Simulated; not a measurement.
# Monolayer T-ZrS2, strain +2 %: surface electronic structure

How far below the vacuum do the levels of monolayer T-ZrS2, strain +2 % lie, and where along the normal do they sit?

Program: an electronic-structure code. Level of theory: DFT, PBEsol, plane-wave PAW, scalar-relativistic; PAW set soft_1. Results are calculated unless marked as measured.

## Step 1: The structure

The cell holds 3 atoms: 2 S and 1 Zr. Its edges and angles: a = 3.703 Å, b = 3.703 Å, c = 17.916 Å, α = 90.0°, β = 90.0°, γ = 120.0°. It derives from ZrS2. How the cell was made: sheets cut from a layered crystal; 1 sheet; biaxial strain (%): 2. Regions: L1, 1 atom (1 S); L2, 1 atom (1 Zr); L3, 1 atom (1 S). Vacuum lies along c.

## Step 2: Relaxing the atoms

Levels and vacuum steps follow bond lengths, so the atoms are relaxed first. A dispersion term is on.

File input.yaml:

```yaml
crystal:
  lattice:
    - [3.7025990218, 0.0, 0.0]
    - [-1.8512995104, 3.2065448127, 0.0]
    - [0.0, 0.0, 17.91564]
  atoms:
    - { symbol: S, position: [0.333333333, 0.666666667, 0.58137136] }
    - { symbol: Zr, position: [0.0, 0.0, 0.5] }
    - { symbol: S, position: [0.666666667, 0.333333333, 0.41862864] }
kpoints:
  mp_grid: { grid: [6, 6, 1] }
scf:
  occupations: { method: fermi_dirac, width: 0.02 }
  n_extra_bands: 8
hamiltonian:
  xc: pbesol
  pseudopotentials: { kind: paw, paw: { folder: soft_1 }, xc_functional: pbe }
  dispersion: d3bj
output:
  forces: true
  write_potential: true
  volumetric_format: []
relax:
  f_tol: 0.03
  max_steps: 45
```

Launch:

```console
$ dft run input.yaml --threads 4 --pin off --max-ram 11264MiB --backend cpu --events-out ev --progress --plain --runs-dir out
```

Numbers of over 12 decimals in the logs are rounded to 6 here.

The program printed:

```text
scf.n_extra_bands = 8 over 12 filled bands (N_el = 24.0): the run solves 20 bands
Engine: dft, x86_64-unknown-linux-gnu
Pseudopotentials: kind: paw
Pseudopotential: S, paw, valence charge 6, recommended cutoff 420 eV (normal), soft_1/S.paw
Pseudopotential: Zr, paw, valence charge 12, recommended cutoff 420 eV (normal), soft_1/Zr.paw
Functional definition: PBEsol
  exchange = pbesol_x
  correlation = pbesol_c
Crystal: 3 atoms, lattice volume = 212.704 Å³
Basis set: ecut = 420 eV, 4175 PW (Γ), exchange–correlation on 50×50×240 points (8 copies of the dense FFT grid, shifted against one another)
Bands: 20, of which v1, the nominal top of the filled ones, is band 12 counted from 1 (11 counted from 0)
Symmetry: 12 space group operations
Space group: P-3m1 (ITA 164), of the structure as read, at distance tolerance 6.0e-5 Å
k-points: 7 of 36
Non-local potential: S, projectors of the file, l = 0: 2, l = 1: 2, l = 2: 1
Non-local potential: Zr, projectors of the file, l = 0: 3, l = 1: 2, l = 2: 2, l = 3: 1
PAW form: soft (Blöchl's): semilocal exchange-correlation on the pseudo side does not see the compensation charge
PAW frozen core: S, regenerated for the run's functional, and the local potential with it (the file was generated under x = pbe(κ = 0.804, μ = 0.219515), c = pbe(β = 0.066725))
PAW frozen core: Zr, regenerated for the run's functional, and the local potential with it (the file was generated under x = pbe(κ = 0.804, μ = 0.219515), c = pbe(β = 0.066725))
PAW one-centre angular grid: S, 110 points (default); XC on 64 Gauss nodes
PAW one-centre angular grid: Zr, 590 points (default); XC on 64 Gauss nodes
Initial density: superposition of atomic densities (neutral atoms: chi_scale 0, normalization atom)
Initial wavefunctions: pseudopotential atomic-orbital guess
Functional: x = pbesol(κ = 0.804, μ = 0.123457), c = pbesol(β = 0.046)
SCF iter   1: F=—  HF=-5904.492141 eV  |F-HF|=—  |Δ(HF+E_count)|=         —  Δρ=2.81e-2  dr2=2.75e0  ethr=3.10e-3  ⟨swp⟩=10.0  Hψ=1063  notcnv=0
preconditioner: auto → none  [insulator: Δε(μ)=2.030 eV  Ē_g=10.267 eV  σ=0.020 eV  W_gap=1.00  n_scr=10 (ndim 8)  ℏωp=10.2 eV  f_vac=0.625  D(μ)=0.00/eV (n_scr^D=0)  ε∞_Penn≈2.0]
SCF iter   2: F=—  HF=-5903.860604 eV  |F-HF|=—  |Δ(HF+E_count)|=   6.32e-1  Δρ=1.63e-2  dr2=1.12e0  ethr=3.10e-3  ⟨swp⟩=4.0  Hψ=401  notcnv=0  defer=17
SCF iter   3: F=—  HF=-5903.715367 eV  |F-HF|=—  |Δ(HF+E_count)|=   1.45e-1  Δρ=8.27e-3  dr2=3.35e-1  ethr=3.10e-3  ⟨swp⟩=3.4  Hψ=254  notcnv=0  defer=17
SCF iter   4: F=—  HF=-5903.657797 eV  |F-HF|=—  |Δ(HF+E_count)|=   5.76e-2  Δρ=4.10e-3  dr2=3.46e-2  ethr=1.39e-3  ⟨swp⟩=2.1  Hψ=232  notcnv=0  defer=18
SCF iter   5: F=—  HF=-5903.654063 eV  |F-HF|=—  |Δ(HF+E_count)|=   3.73e-3  Δρ=6.23e-4  dr2=6.79e-4  ethr=1.44e-4  ⟨swp⟩=3.7  Hψ=212  notcnv=0  defer=18
SCF iter   6: F=—  HF=-5903.654120 eV  |F-HF|=—  |Δ(HF+E_count)|=   5.68e-5  Δρ=1.55e-4  dr2=7.75e-5  ethr=2.83e-6  ⟨swp⟩=2.1  Hψ=200  notcnv=0  defer=18
SCF iter   7: F=-5903.654115 eV  HF=-5903.654116 eV  |F-HF|=7.37e-7  |Δ(HF+E_count)|=   4.04e-6  Δρ=2.60e-5  dr2=1.35e-6  ethr=9.38e-8  ⟨swp⟩=13.1  Hψ=1099  notcnv=0
SCF 1 converged in 7 iterations: F = -5903.654115 eV  dr2 = 1.35e-6
  Residual-converged pass: ⟨swp⟩=1.1  Hψ=169  notcnv=0  max |occ|·‖R‖ = 6.6e-9 eV (tolerance 1.0e-8 eV)  dr2=1.35e-6  dr2_onsite=4.01e-8  max |Δocc| = 6.1e-24
  greatest PAW one-centre occupation: 0.995 electrons in one spin orbital (limit 2), on the Zr atom at site 1 (counted from 0), in its partial waves of l = 0
relax step   1: F+E_penalty+E_count = -5903.65411507 eV  Δ(F+E_penalty+E_count) = +0.000e0 eV  max|allowed force component| = 5.000e-1 eV/Å  Δτ_max = 0.0000 Å  (7 SCF iters, dr2 threshold 2.25e-5 eV, accepted)
Initial density: handed on by an earlier stage of this run
Initial wavefunctions: those handed on with the density
iter 1 solved again at ethr=3.35e-4 eV; its pass at ethr=3.10e-3 eV (dr2=8.04e-2 eV) is discarded
SCF iter   1: F=—  HF=-5903.657197 eV  |F-HF|=—  |Δ(HF+E_count)|=         —  Δρ=3.44e-3  dr2=9.28e-2  ethr=3.35e-4  ⟨swp⟩=2.4  Hψ=704  notcnv=0  defer=17
eigensolver tolerance schedule calibrated: the retry pair's looser diagonalisation under-reported the residual by θ = 0.13 (0.14/decade); ethr = c·dr2/N_el runs at the constant in force after the calibration composes with the one it found (an armed cap, an earlier calibration), c = 5.3e-2
preconditioner: auto → none  [insulator: Δε(μ)=1.392 eV  Ē_g=9.765 eV  σ=0.020 eV  W_gap=1.00  n_scr=10 (ndim 8)  ℏωp=10.2 eV  f_vac=0.653  D(μ)=0.00/eV (n_scr^D=0)  ε∞_Penn≈2.1]
SCF iter   2: F=—  HF=-5903.659664 eV  |F-HF|=—  |Δ(HF+E_count)|=   2.47e-3  Δρ=3.72e-3  dr2=1.07e-1  ethr=2.04e-4  ⟨swp⟩=3.9  Hψ=325  notcnv=0  defer=17
SCF iter   3: F=—  HF=-5903.636495 eV  |F-HF|=—  |Δ(HF+E_count)|=   2.32e-2  Δρ=7.56e-4  dr2=9.28e-4  ethr=2.04e-4  ⟨swp⟩=3.0  Hψ=240  notcnv=0  defer=17
SCF iter   4: F=—  HF=-5903.636377 eV  |F-HF|=—  |Δ(HF+E_count)|=   1.18e-4  Δρ=2.12e-4  dr2=6.67e-5  ethr=2.04e-6  ⟨swp⟩=2.9  Hψ=272  notcnv=0  defer=17
SCF iter   5: F=-5903.636370 eV  HF=-5903.636371 eV  |F-HF|=1.13e-6  |Δ(HF+E_count)|=   5.69e-6  Δρ=5.34e-5  dr2=3.98e-6  ethr=3.44e-8  ⟨swp⟩=13.0  Hψ=1045  notcnv=0
SCF 2 converged in 5 iterations: F = -5903.636370 eV  dr2 = 3.98e-6
  greatest PAW one-centre occupation: 0.996 electrons in one spin orbital (limit 2), on the Zr atom at site 1 (counted from 0), in its partial waves of l = 0
relax step   2: F+E_penalty+E_count = -5903.63637005 eV  Δ(F+E_penalty+E_count) = +1.775e-2 eV  max|allowed force component| = 6.803e-1 eV/Å  Δτ_max = 0.1091 Å  (5 SCF iters, dr2 threshold 1.56e-5 eV, rejected (line search))
SCF iter   1: F=—  HF=-5903.684304 eV  |F-HF|=—  |Δ(HF+E_count)|=         —  Δρ=1.93e-3  dr2=3.07e-2  ethr=1.10e-3  ⟨swp⟩=4.3  Hψ=423  notcnv=0  defer=18
preconditioner: auto → none  [insulator: Δε(μ)=1.318 eV  Ē_g=9.661 eV  σ=0.020 eV  W_gap=1.00  n_scr=10 (ndim 8)  ℏωp=10.2 eV  f_vac=0.645  D(μ)=0.00/eV (n_scr^D=0)  ε∞_Penn≈2.1]
SCF iter   2: F=—  HF=-5903.687280 eV  |F-HF|=—  |Δ(HF+E_count)|=   2.98e-3  Δρ=2.40e-3  dr2=4.68e-2  ethr=1.28e-4  ⟨swp⟩=4.3  Hψ=357  notcnv=0  defer=18
SCF iter   3: F=—  HF=-5903.678084 eV  |F-HF|=—  |Δ(HF+E_count)|=   9.20e-3  Δρ=5.22e-4  dr2=1.24e-3  ethr=1.28e-4  ⟨swp⟩=2.9  Hψ=209  notcnv=0  defer=18
SCF iter   4: F=—  HF=-5903.677882 eV  |F-HF|=—  |Δ(HF+E_count)|=   2.02e-4  Δρ=1.45e-4  dr2=5.73e-5  ethr=5.18e-6  ⟨swp⟩=2.1  Hψ=172  notcnv=0  defer=18
SCF iter   5: F=—  HF=-5903.677874 eV  |F-HF|=—  |Δ(HF+E_count)|=   8.40e-6  Δρ=4.01e-5  dr2=2.55e-6  ethr=2.39e-7  ⟨swp⟩=2.3  Hψ=197  notcnv=0  defer=18
SCF iter   6: F=—  HF=-5903.677874 eV  |F-HF|=—  |Δ(HF+E_count)|=   9.50e-8  Δρ=8.19e-6  dr2=3.29e-7  ethr=1.06e-8  ⟨swp⟩=3.0  Hψ=218  notcnv=0  defer=18
SCF iter   7: F=-5903.677874 eV  HF=-5903.677874 eV  |F-HF|=1.59e-8  |Δ(HF+E_count)|=   7.75e-8  Δρ=2.26e-6  dr2=1.98e-8  ethr=4.17e-10  ⟨swp⟩=11.1  Hψ=873  notcnv=0
SCF 3 converged in 7 iterations: F = -5903.677874 eV  dr2 = 1.98e-8
relax step   3: F+E_penalty+E_count = -5903.67787401 eV  Δ(F+E_penalty+E_count) = -2.376e-2 eV  max|allowed force component| = 3.822e-2 eV/Å  Δτ_max = 0.0510 Å  (7 SCF iters, accepted)
SCF iter   1: F=—  HF=-5903.678033 eV  |F-HF|=—  |Δ(HF+E_count)|=         —  Δρ=1.11e-4  dr2=9.86e-5  ethr=4.54e-6  ⟨swp⟩=2.4  Hψ=334  notcnv=0  defer=18
preconditioner: auto → none  [insulator: Δε(μ)=1.269 eV  Ē_g=9.642 eV  σ=0.020 eV  W_gap=1.00  n_scr=10 (ndim 8)  ℏωp=10.2 eV  f_vac=0.645  D(μ)=0.00/eV (n_scr^D=0)  ε∞_Penn≈2.1]
SCF iter   2: F=—  HF=-5903.678038 eV  |F-HF|=—  |Δ(HF+E_count)|=   5.28e-6  Δρ=1.32e-4  dr2=1.41e-4  ethr=4.11e-7  ⟨swp⟩=2.7  Hψ=278  notcnv=0  defer=18
SCF iter   3: F=—  HF=-5903.678010 eV  |F-HF|=—  |Δ(HF+E_count)|=   2.84e-5  Δρ=2.24e-5  dr2=1.07e-6  ethr=4.11e-7  ⟨swp⟩=2.0  Hψ=160  notcnv=0  defer=18
SCF iter   4: F=—  HF=-5903.678010 eV  |F-HF|=—  |Δ(HF+E_count)|=   6.89e-8  Δρ=7.42e-6  dr2=1.15e-7  ethr=4.45e-9  ⟨swp⟩=2.4  Hψ=190  notcnv=0  defer=18
SCF iter   5: F=-5903.678010 eV  HF=-5903.678010 eV  |F-HF|=1.55e-9  |Δ(HF+E_count)|=   2.16e-8  Δρ=1.91e-6  dr2=5.14e-9  ethr=4.17e-10  ⟨swp⟩=10.6  Hψ=848  notcnv=0
SCF 4 converged in 5 iterations: F = -5903.678010 eV  dr2 = 5.14e-9
relax step   4: F+E_penalty+E_count = -5903.67800991 eV  Δ(F+E_penalty+E_count) = -1.359e-4 eV  max|allowed force component| = 9.890e-4 eV/Å  Δτ_max = 0.0035 Å  (5 SCF iters, accepted)
NSCF: frozen V_eff on 7 k-points
the band table was solved once a step of the walk had ended and its energy, with any forces and stress, was formed, with the checks that follow a solve (1255 applications of the Hamiltonian). They found nothing against the state; the energy, forces and stress were not computed again (output.eigenvalues in the input reference)
SCF converged after 5 iterations
Free energy (F): -5903.678010 eV
Harris-Foulkes:  -5903.678010 eV  (|F-HF|=1.55e-9)
Internal energy: -5903.678010 eV  (E = F + TS)
E sigma→0 (E₀):  -5903.678010 eV
Fermi energy:    -1.608311 eV
--- Per-component energies (eV) ---
  E_band       = -383.188049
  E_kinetic    = 525.756208
  E_local      = -8928.398365  (includes V_loc(G=0)·N_el)
  E_nonlocal   = 143.510315
  E_hartree    = 4168.690680
  E_xc         = -329.679759
  E_vxc        = -347.393513  (∫ρ·V_xc dr)
  E_paw        = -4093.787047  (= ΣΔE_a)
  E_vpaw       = -114.045481  (= ΣTr[D̂ρ^β])
  E_aug_tail   = -0.000024  (compensation charges beyond the density's cutoff)
  E_ewald      = 2610.514673
  E_disp       = -0.574312  (pairwise vdW)
  E_core_change = 0.289620  (= ΣΔE_core)
  E_smearing   = -0.000000  (= −TS)
  E_closure    = 0.000000  (closes the sum)
  Σ components = -5903.678010   (vs F -5903.678010, Δ=0.00e0)
--- Forces (eV/Å), atoms counted from 1 ---
  atom   1  S      0.00000000    -0.00000000     0.00098902
  atom   2  Zr     0.00000000    -0.00000000     0.00000000
  atom   3  S      0.00000000     0.00000000    -0.00098902
  max |Σ_I F_I| component: 1.85e-17 eV/Å
--- Band table (eV; the first three rows and the last of 7) ---
  k-point 0: bands = [... 8 lower, -4.9645, -2.9495, -2.2373, -2.2373, -0.6007, -0.6007, 0.4968, 3.1648, ... 4 higher]
  k-point 1: bands = [... 8 lower, -4.8011, -3.6106, -2.8170, -2.5406, -0.5342, 0.1431, 0.8295, 2.3144, ... 4 higher]
  k-point 2: bands = [... 8 lower, -4.6205, -4.5168, -3.2276, -2.8792, -0.8251, 0.8601, 1.2114, 2.9521, ... 4 higher]
  k-point 6: bands = [... 8 lower, -5.3198, -3.9393, -3.9393, -3.7007, 0.0203, 0.9653, 0.9653, 3.1092, ... 4 higher]
--- Relaxed structure (4 steps of the walk, 3 accepted, 0 SCFs on fresh bases) ---
  F+E_penalty+E_count = -5903.67800991 eV   max|allowed force component| = 9.890e-4 eV/Å
  atoms:
    - { symbol: S, position: [0.333333, 0.666667, 0.578719] }
    - { symbol: Zr, position: [0, 0, 0.5] }
    - { symbol: S, position: [0.666667, 0.333333, 0.421281] }
```

The job ended after 17 s (4 threads of AMD EPYC (Zen 3), shared host; peak memory 0.47 GiB; 22 s of CPU time).

The steps of the relaxation:

```
step  energy less that of the first step (eV)  largest force component (eV/Å)
   1                                   0.0000                          0.5000
   2                                   0.0177                          0.6803
   3                                  -0.0238                          0.0382
   4                                  -0.0239                          0.0010
```

Relaxation step 2 was tried and not accepted.

Forces are held to the 12 operations that the run works with; a distortion that breaks them can't arise in this run.

The atoms that moved most (Å):

```
atom     dx     dy      dz  length
  S3  0.000  0.000   0.048   0.048
  S1  0.000  0.000  -0.048   0.048
```

Final coordinates:

```cif
data_structure
_symmetry_space_group_name_H-M 'P 1'
_symmetry_Int_Tables_number 1
_cell_length_a 3.7026
_cell_length_b 3.7026
_cell_length_c 17.9156
_cell_angle_alpha 90.000
_cell_angle_beta 90.000
_cell_angle_gamma 120.000
_cell_volume 212.70
loop_
_atom_site_label
_atom_site_type_symbol
_atom_site_fract_x
_atom_site_fract_y
_atom_site_fract_z
_atom_site_occupancy
S1 S 0.33333 0.66667 0.57872 1
Zr2 Zr 0.00000 0.00000 0.50000 1
S3 S 0.66667 0.33333 0.42128 1
```

This step gave:

```yaml
free_energy: -5903.6780 eV
fermi_energy: -1.608 eV
symmetry_operations: 12
gap_on_the_k_mesh: 1.266 eV
ionisation_potential_upper_face: 6.502 eV
upper_vacuum_level_less_the_lowest_empty_level_kohn_sham_affinity: 5.236 eV
ionisation_potential_lower_face: 6.502 eV
```

The relaxation ends 8.0 meV an atom lower, with a largest force component of 9.9e-4 eV/Å.

## Step 3: Layer-resolved bands, DOS and potential

The main run: bands along the zone's path, the projected DOS and the planar potential.

File input.yaml:

```yaml
crystal:
  lattice:
    - [3.7025990217, -3.0e-10, 0.0]
    - [-1.8512995106, 3.2065448129, 0.0]
    - [0.0, 0.0, 17.91564]
  atoms:
    - { symbol: S, position: [0.3333333333, 0.6666666667, 0.5787192235] }
    - { symbol: Zr, position: [0.0, 0.0, 0.5] }
    - { symbol: S, position: [0.6666666667, 0.3333333333, 0.4212807765] }
kpoints:
  mp_grid: { grid: [12, 12, 1] }
scf:
  occupations: { method: fermi_dirac, width: 0.02 }
  n_extra_bands: 8
hamiltonian:
  xc: pbesol
  pseudopotentials: { kind: paw, paw: { folder: soft_1 }, xc_functional: pbe }
output:
  forces: true
  write_potential: true
  volumetric_format: []
  dos:
    projected: true
    de: 0.05
    e_range: [-30, 12]
    method: { smearing: { sigma: 0.12, scheme: gaussian } }
  eigenstates:
    kpoints:
      - [0.33333333, 0.33333333, 0.0]
      - [0.31666667, 0.31666667, 0.0]
      - [0.3, 0.3, 0.0]
      - [0.28333333, 0.28333333, 0.0]
      - [0.26666667, 0.26666667, 0.0]
      - [0.25, 0.25, 0.0]
      # [... 40 more points ...]
      - [0.36666667, 0.26666667, 0.0]
      - [0.35, 0.3, 0.0]
    e_range: [-8.0, 6.0]
    unfold:
      supercell_matrix: [[1, 0, 0], [0, 1, 0], [0, 0, 1]]
      layers:
        axis: 3
        edges: [0.198012, 0.44096, 0.46651, 0.53349, 0.55904, 0.801988]
```

The program printed:

```text
[...]
Crystal: 3 atoms, lattice volume = 212.704 Å³
Basis set: ecut = 420 eV, 4175 PW (Γ), exchange–correlation on 50×50×240 points (8 copies of the dense FFT grid, shifted against one another)
Bands: 20, of which v1, the nominal top of the filled ones, is band 12 counted from 1 (11 counted from 0)
Symmetry: 12 space group operations
[...]
k-points: 19 of 144
[...]
SCF iter   1: F=—  HF=-5903.954850 eV  |F-HF|=—  |Δ(HF+E_count)|=         —  Δρ=2.81e-2  dr2=2.71e0  ethr=3.10e-3  ⟨swp⟩=10.4  Hψ=2947  notcnv=0
[...]
SCF iter   9: F=-5903.112467 eV  HF=-5903.112467 eV  |F-HF|=5.73e-8  |Δ(HF+E_count)|=   2.40e-7  Δρ=4.05e-6  dr2=6.42e-8  ethr=4.17e-10  ⟨swp⟩=20.0  Hψ=3582  notcnv=0
SCF 1 converged in 9 iterations: F = -5903.112467 eV  dr2 = 6.42e-8
[...]
NSCF: frozen V_eff on 48 k-points
SCF converged after 9 iterations
Free energy (F): -5903.112467 eV
[...]
Internal energy: -5903.112467 eV  (E = F + TS)
E sigma→0 (E₀):  -5903.112467 eV
Fermi energy:    -1.611334 eV
[...]
--- Forces (eV/Å), atoms counted from 1 ---
  atom   1  S      0.00000000    -0.00000000     0.04320746
  atom   2  Zr     0.00000000     0.00000000     0.00000000
  atom   3  S     -0.00000000     0.00000000    -0.04320746
  max |Σ_I F_I| component: 7.89e-31 eV/Å
--- Band table (eV; the first three rows and the last of 19) ---
  k-point 0: bands = [... 8 lower, -4.9657, -2.9526, -2.2414, -2.2414, -0.5969, -0.5969, 0.5005, 3.1652, ... 4 higher]
  k-point 1: bands = [... 8 lower, -4.9194, -2.8056, -2.6945, -2.4479, -0.5109, -0.3442, 0.5986, 2.7396, ... 4 higher]
  k-point 2: bands = [... 8 lower, -4.8024, -3.6131, -2.8198, -2.5438, -0.5314, 0.1458, 0.8326, 2.3155, ... 4 higher]
  k-point 18: bands = [... 8 lower, -5.3220, -3.9411, -3.9411, -3.7037, 0.0248, 0.9677, 0.9677, 3.1116, ... 4 higher]
```

Wall time 18 s (4 threads); peak memory 0.53 GiB.

Reading the cycles: dr2 is the Hartree energy of the density residual (eV), the measure of convergence; HF is the Harris–Foulkes estimate of the energy, which meets the free energy F at convergence.

Numbers from this step:

- free energy: -5903.1125 eV
- Fermi energy: -1.611 eV
- gap on the k-mesh: 1.273 eV
- zero of energy: valence-band maximum
- share of occupied states in no projected shell: 0.0061 of the occupied states in the window
- ionisation potential, upper face: 6.506 eV
- upper vacuum level less the lowest empty level (Kohn–Sham affinity): 5.233 eV
- ionisation potential, lower face: 6.506 eV

A(k,E), total over k along the path and E. Zero: valence-band maximum.

Ten even steps from '_' (0.01 eV⁻¹) to '@' (3.63 eV⁻¹), each cell a mean:
```
____::--====++##++==::______::========..____________________
____________________________________________________________
--------======--..______________..::--==++++******++==------
**++++==::......--==----::----======++==----::::::--==++****
------==++++++==--......::::..::==::__________________..----
..........::--==**####**++**##++--::..____________..----....
____________________..::--::......::--------------::________
____________________________________________________________
______________________::==::________________________________
__________::--====**%%##++##%%##++====::____________________
____::----..__..==++==--==--====--====++######**++--::..____
##**--....::======..__________..--..__......::::--++++++**##
**##%%%%%%##====..______________..--::..--========**@@%%##**
..::====================++========++##%%****##%%**==::==::..
@@##====++##%%%%##++++======++++****++====--::..::--====**@@
--==++====::....::--==========--::::--==--..________..====--
________________________________________..------------..____
____________________________________________________________
____________________________________________________________
____________________________________________________________
____________________________________________________________
____________________________________________________________
```
Columns: k along the path (Å⁻¹) from 0 to 2.68; rows upwards: E (eV) from -7.07 to 4.86.

A(k,E), top over k along the path and E. Zero: valence-band maximum.

Ten even steps from '0' (0.00 eV⁻¹) to '9' (1.08 eV⁻¹), each cell a mean:
```
001222354320001332200000000000
000000000000000000000000000000
110001111000000001111110011111
222210002222222322210000000122
111223321001111111000000000011
000011123332122211000000012100
000000000001110001222222210000
000000000000000000000000000000
000000000002531000000000000000
000013444699689754421000000000
002442114643334534468877632100
764112444200000131011122465567
667887541000000014213444469876
124444433333333334676577642421
974446665433233455444322234469
344442111333333322233100001343
000000000000000000001333333100
000000000000000000000000000000
000000000000000000000000000000
000000000000000000000000000000
000000000000000000000000000000
000000000000000000000000000000
```
Columns: k along the path (Å⁻¹) from 0 to 2.68; rows upwards: E (eV) from -7.07 to 4.86.

(Part 1 of 3 ends here.)

[Logs are printed without paths, hosts, clocks, repeated set-up lines and the standing remarks that a program may print on its own settings, such as how far it seeks lower states.]

[Hosts, paths, dates, database ids (printed as entryN), source tags and the programs' standing remarks are cut or masked in the printed files.]

[Maps of the electrostatic potential energy from the program leave out the sawtooth potential of an applied field or a dipole correction, so their vacuum need not be flat; work functions include it.]
